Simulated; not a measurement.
# The substitutional impurity K_Al in SrAl2S4 (Cccm) at charge −1, part 2 of 2

One charge state (−1) of a substitutional impurity in SrAl2S4 (Cccm), run in a cell of 56 host atoms with 1 Al taken out and 1 K put in.

Plane-wave PAW DFT, PBEsol; relaxation and single points of a defect supercell at fixed charge in a uniform background.

So far: Starting point; Geometry, PBEsol.

### 3. Single point on the relaxed structure

Level of this step: plane-wave PAW DFT, PBEsol; single point of a charged defect supercell on the structure relaxed with PBEsol.

Defect states can disperse in a cell of this size, so the energy is taken again at a 2×2×2 shifted mesh, on the relaxed structure. This run also reports how far each state near the gap is spread, and the spin density at the nuclei.

The sampling is now a 2×2×2 shifted mesh.

Input file qm1_M1.point/input.yaml:

```yaml
crystal:
  checkpoint: "../qm1_M1.relax.run"
  host: checkpoint
total_charge: -1
basis:
  ecutwfc: 420
  xc_grid: 2
hamiltonian:
  xc: pbesol
kpoints:
  mp_grid: { grid: [2, 2, 2], shift: [0.5, 0.5, 0.5] }
magnetization:
  spin_polarized: true
  initial_magnetization: 1
  spin_locking: { lock_magnetization: hard }
scf:
  occupations: { method: fermi_dirac, width: 0.01 }
  max_iter: 60
output:
  forces: true
  eigenvalues: true
  charged_corrections:
    epsilon: [5.15, 4.65, 4.64]
    static_epsilon: [9.32, 8.46, 7.92]
    defect_position: [0.618609, 0.381391, 0.619814]
  eigenstates: { localisation: true }
  populations: true
  efg: {}
checkpoint:
  read: "../qm1_M1.relax.run"
  write: "../qm1_M1.point.run"
  compress: false
  write_wavefunctions: false
  write_every: 100000
```

Launch:

```console
$ dft run input.yaml --threads 4 --pin off --max-ram 7536MiB --backend cpu --events-out ev --progress --plain --runs-dir out
```

Numbers of over 12 decimals in the logs are rounded to 6 here.

The log of the run:

```text
[...]
crystal.checkpoint: the structure is that of <dir>, a `relax` run, at its step 13: its result, under pbesol at a charge of -1 e; 56 atoms read, 0 with a starting moment; crystal.structure_sha256 for this input is
Sr: output.efg is read without spin–orbit coupling, which moves field gradients at and beside such atoms by some per cent and up to a factor of two; PAW files take it under magnetization.noncollinear and magnetization.spin_orbit
[...]
Crystal: 56 atoms, lattice volume = 1277.713 Å³
Basis set: ecut = 420 eV, 24919 PW (Γ), exchange–correlation on 200×162×160 points (8 copies of the dense FFT grid, shifted against one another)
Bands: 220, of which v1, the nominal top of the filled ones, is band 164 counted from 1 (163 counted from 0)
Symmetry: 1 space group operations
[...]
k-points: 4 of 8 (time reversal used)
[...]
Stability of the state it starts from, as read at its close in the collinear treatment: not read negative (Ritz values of 1 − χ₀K, real part plus size of imaginary part, from 1.0 to 1.3, by its mixing steps under no symmetry); [...]
Starting moments: Σ|m| = 1 μB on 56 of 56 sites; this step starts from the density that it was given
[...]
iter 1 solved again at ethr=9.88e-7 eV; its pass at ethr=3.10e-3 eV (dr2=3.23e-3 eV) is discarded
[...]
SCF iter   8: F=-65711.676168 eV  HF=-65711.676168 eV  |F-HF|=9.63e-9  |Δ(HF+E_count)|=   6.16e-8  Δρ=2.18e-7 (↑2.06e-7 ↓2.18e-7)  dr2=5.31e-9  dr2_m=6.13e-11  M=1.000 μB ∫|m|=1.070 μB  ethr=1.22e-11  ⟨swp⟩=3.0  Hψ=4204  notcnv=0
SCF 1 converged in 8 iterations: F = -65711.676168 eV  dr2 = 5.31e-9
[...]
SCF converged after 8 iterations
[...]
Magnetization: 1.0000 μB (164.0000 up, 163.0000 down)
Absolute magnetization: 1.0689 μB (∫|ρ↑−ρ↓|, with the PAW one-centre terms)
[...]
Per-site moments (μB) at R_I (Å): [(0.000424221, 1.239816), (0.000542018, 1.225760), (0.000344681, 1.181952), [... 53 left out ...]
Free energy (F): -65711.676168 eV
[...]
Internal energy: -65711.676167 eV  (E = F + TS)
E sigma→0 (E₀):  -65711.676167 eV
Entropy (-TS):   -0.000000 eV (-0.000 meV/atom)
Fermi energy:    5.185001 (↑ 6.720182, ↓ 5.182859) eV
[...]
--- Forces (eV/Å), atoms counted from 1 ---
  atom   1  Sr     0.00463789    -0.01013069    -0.00866886
  atom   2  Sr     0.00328803     0.00399964    -0.02245669
  [... 1 atom left out ...]
  atom   4  Sr     0.00096905    -0.00849751    -0.02308418
  [... 3 atoms left out ...]
  atom   8  Sr    -0.00032535     0.01526584     0.01503945
  [... 3 atoms left out ...]
  atom  12  K      0.00629934     0.01628665    -0.00227539
  [... 1 atom left out ...]
  atom  14  Al    -0.02974685    -0.02219564     0.02434574
  atom  15  Al     0.01325703     0.02071810     0.01069885
  [... 10 atoms left out ...]
  atom  26  S      0.00176164    -0.00833484     0.00563998
  [... 1 atom left out ...]
  atom  28  S      0.00276625    -0.01243145    -0.00317429
  [... 2 atoms left out ...]
  atom  31  S      0.00882237    -0.01699383     0.01106961
  [... 16 atoms left out ...]
  atom  48  S      0.02320427    -0.00522491     0.01815379
  [... 5 atoms left out ...]
  atom  54  S     -0.01414433    -0.01083284    -0.02061221
  [... 2 atoms left out ...]
  max |Σ_I F_I| component: 3.66e-5 eV/Å
--- PAW observables at the nuclei: V_zz in 10²¹ V/m², potentials from the cell's mean, atoms counted from 1 ---
  [... 6 lines on atoms farther from the defect left out ...]
  atom   4  Sr V_zz =    +2.871201   η = 0.5972   by run symmetry: allowed
            electrostatic potential = -5506.474990 V   contact ρ = 400381.080073 e/Å³   contact ρ_s (e/Å³): all electrons -0.010078, valence -0.010020
  [... 6 lines on atoms farther from the defect left out ...]
  atom   8  Sr V_zz =    +2.498196   η = 0.7174   by run symmetry: allowed
[...]
atom  12  K  V_zz =    -1.507623   η = 0.1809   by run symmetry: allowed
[...]
atom  14  Al V_zz =    +2.422072   η = 0.7544   by run symmetry: allowed
[...]
atom  15  Al V_zz =    -2.499915   η = 0.1044   by run symmetry: allowed
[...]
atom  26  S  V_zz =    -4.888185   η = 0.8040   by run symmetry: allowed
[...]
atom  28  S  V_zz =    +7.154359   η = 0.0697   by run symmetry: allowed
[...]
atom  31  S  V_zz =   +10.899877   η = 0.5432   by run symmetry: allowed
[...]
atom  48  S  V_zz =    +6.753371   η = 0.5933   by run symmetry: allowed
[...]
atom  54  S  V_zz =    +4.541857   η = 0.1658   by run symmetry: allowed
[...]
F Makov-Payne    = n/a  (the rows are of the electrons' constant alone; dft place-levels tells what screens the charge)
[...]
--- Band table (eV; the first three rows and the last of 8) ---
[...]
[... further k-points left out ...]
--- Löwdin populations: 56 sites ---
  site symbol       q [e]    m [muB]
     0     Sr      8.3240     0.0001
     1     Sr      8.3293     0.0003
  [... 1 atom left out ...]
     3     Sr      8.3354     0.0001
  [... 3 atoms left out ...]
     7     Sr      8.3370    -0.0002
  [... 3 atoms left out ...]
    11      K      8.2575     0.0144
  [... 1 atom left out ...]
    13     Al      2.5426    -0.0034
    14     Al      2.5044    -0.0079
  [... 10 atoms left out ...]
    25      S      6.6228     0.0006
  [... 1 atom left out ...]
    27      S      6.7838     0.0498
  [... 2 atoms left out ...]
    30      S      6.6304     0.4491
  [... 16 atoms left out ...]
    47      S      6.8206     0.0174
  [... 5 atoms left out ...]
    53      S      6.7502     0.1675
  [... 2 atoms left out ...]
  spilling = 0.012506 (of n_electrons = 327.000000)
```

Run time: 3 min. Hardware: 4 threads of Arm Neoverse V1, shared host; peak memory 5.5 GiB; 12 min of CPU time.

Under PBEsol at a 2×2×2 shifted mesh the largest force component on this structure is 0.04 eV/Å.

From eigenstates.tsv, first k-point; energies on the run's zero. The participation number counts the atoms that a state is spread over, of 56; bands count from 0.

```tsv
spin	band	energy (eV)	occupation	participation	largest share on	share
down	157	4.356	1.00	16.2	S54	0.15
down	158	4.438	1.00	14.6	S48	0.18
down	159	4.505	1.00	10.3	S28	0.21
down	160	4.646	1.00	10.0	S48	0.25
down	161	4.938	1.00	5.6	S28	0.29
down	162	5.036	1.00	6.4	S54	0.29
down	163	5.327	0.00	5.4	S31	0.37
down	164	8.404	0.00	31.4	Sr7	0.10
down	165	8.523	0.00	41.2	Sr2	0.07
down	166	8.540	0.00	39.3	Al20	0.06
down	167	8.655	0.00	41.2	Al23	0.05
up	158	4.388	1.00	15.9	S48	0.16
up	159	4.473	1.00	10.2	S28	0.24
up	160	4.565	1.00	12.9	S48	0.20
up	161	4.821	1.00	9.1	S31	0.19
up	162	4.881	1.00	8.4	S54	0.20
up	163	5.032	1.00	6.5	S48	0.29
up	164	8.400	0.00	31.2	Sr7	0.10
up	165	8.517	0.00	41.4	Sr2	0.07
up	166	8.536	0.00	39.4	Al20	0.06
up	167	8.650	0.00	41.6	Al23	0.05
up	168	8.684	0.00	45.1	Sr1	0.05
```

Under PBEsol at the first k-point of a 2×2×2 shifted mesh, the highest filled state is spin down, spread over 6 of 56 atoms, and the lowest empty one, 0.29 eV above it, is spin down, spread over 5 of 56 atoms.

Valence electrons by atom (Löwdin), nearest atoms first, with the excess over far atoms of the same element, which can also hold differences between inequivalent host sites (the log counts sites from 0):

```tsv
atom	distance from the centre (Å)	electrons	excess
K12	0.95	8.257	-
S28	2.40	6.784	0.225
S48	2.44	6.821	0.261
S54	2.88	6.750	0.191
S31	2.91	6.630	0.071
Al14	2.99	2.543	0.083
Al15	3.08	2.504	0.045
Sr4	3.54	8.335	0.012
```

The largest moments in the atoms' spheres: S31 0.27, S27 0.10, S54 0.09, S28 0.03, K12 0.02, Al16 0.02 μB.

Isotropic hyperfine couplings from the contact spin densities (Fermi contact term with core polarisation, no dipolar part), the largest:

```tsv
atom	isotope	distance from the centre (Å)	contact spin density (e/Å³)	A (MHz)
S27	33S	5.60	1.55	78.7
Al16	27Al	5.32	0.357	61.7
S31	33S	2.91	0.463	23.6
Al15	27Al	3.08	-0.0637	-11.0
Al19	27Al	5.08	0.0464	8.0
S49	33S	5.83	0.147	7.5
S54	33S	2.88	0.0915	4.7
Al14	27Al	2.99	-0.0207	-3.6
Al21	27Al	5.96	0.0101	1.7
K12	39K	0.95	0.0536	1.7
```

From the caveats of place-levels on the PBEsol run of this state at a 2×2×2 shifted mesh, each cut to its opening words:

- charge −1 (1 μB): it parts from the run at its places by a charge that spreads by about 2.6 Å along one vector (1.6 Å or more is wide), by its potential at epsilon [5.15, 4.65, [...]
- charge −1 (1 μB): its displacements don't fall off away from the defect: farther atoms stand 0.036 Å off the host's places

### 4. Summary of results

```yaml
charge: −1
total_moment: 1.00 μB, locked in the input
energy_gained_in_the_first_finished_relaxation_of_this_state_as_set_up: 5.56 eV, from the randomly displaced start
largest_displacement_from_the_ideal_sites: 0.95 Å
neighbours_of_k12: S 2.65, S 2.74, S 2.97, S 3.06, S 3.13, Al 3.17 Å
correction_by_place_levels_image_charge_and_alignment_pbesol: 0.17 eV
move_of_k12_off_its_site: 0.95 Å
highest_filled_state_at_the_first_k_point: spin down, spread over 6 of 56 atoms
lowest_empty_state_at_the_first_k_point: 0.29 eV above it, spin down, spread over 5 of 56 atoms
largest_moment_in_an_atom_s_sphere: 0.27 μB on S31
largest_contact_hyperfine_coupling: 79 MHz (33S, S27)
```

In words: At charge −1 the cell relaxes by 5.56 eV from its start (a figure that depends in part on that start) in its first finished relaxation; after the last one (PBEsol) atoms stand up to 0.95 Å from the ideal sites; at the first k-point the highest filled state is spread over 6 of 56 atoms and the lowest empty one lies 0.29 eV above it. place-levels (PBEsol) holds charge −1 at 1 μB, and puts (0/−1) at 1.02 eV and (−1/−2) at 1.43 eV above the valence top, with a gap of 3.80 eV. The energy fell by 5.559 eV from the randomly displaced start; against the sites as typed, K12 ends farthest off, by 0.95 Å, once the mean shift is taken out. K12 ends 0.95 Å from where it was put, so the defect's name tells the start alone. Against a neutral run at the same places, place-levels reads the difference in charge as wide (2.62 Å where it is widest against the cell, wide from 1.60 Å); the carrier so read can be that of either run. What this leaves open: PBEsol makes the gap too small and tends to spread out bound carriers.

[Logs are printed without paths, hosts, clocks, repeated set-up lines and the standing remarks that a program may print on its own settings, such as how far it seeks lower states.]

[Hosts, paths, dates, database ids (printed as entryN), source tags and the programs' standing remarks are cut or masked in the printed files.]

[A defect's name tells the site on which it was built; relaxed atoms can leave that site.]

[For some hosts the program warned that the k-mesh of the response run may be too coarse for force constants and the static dielectric constant; such warnings are not shown here.]
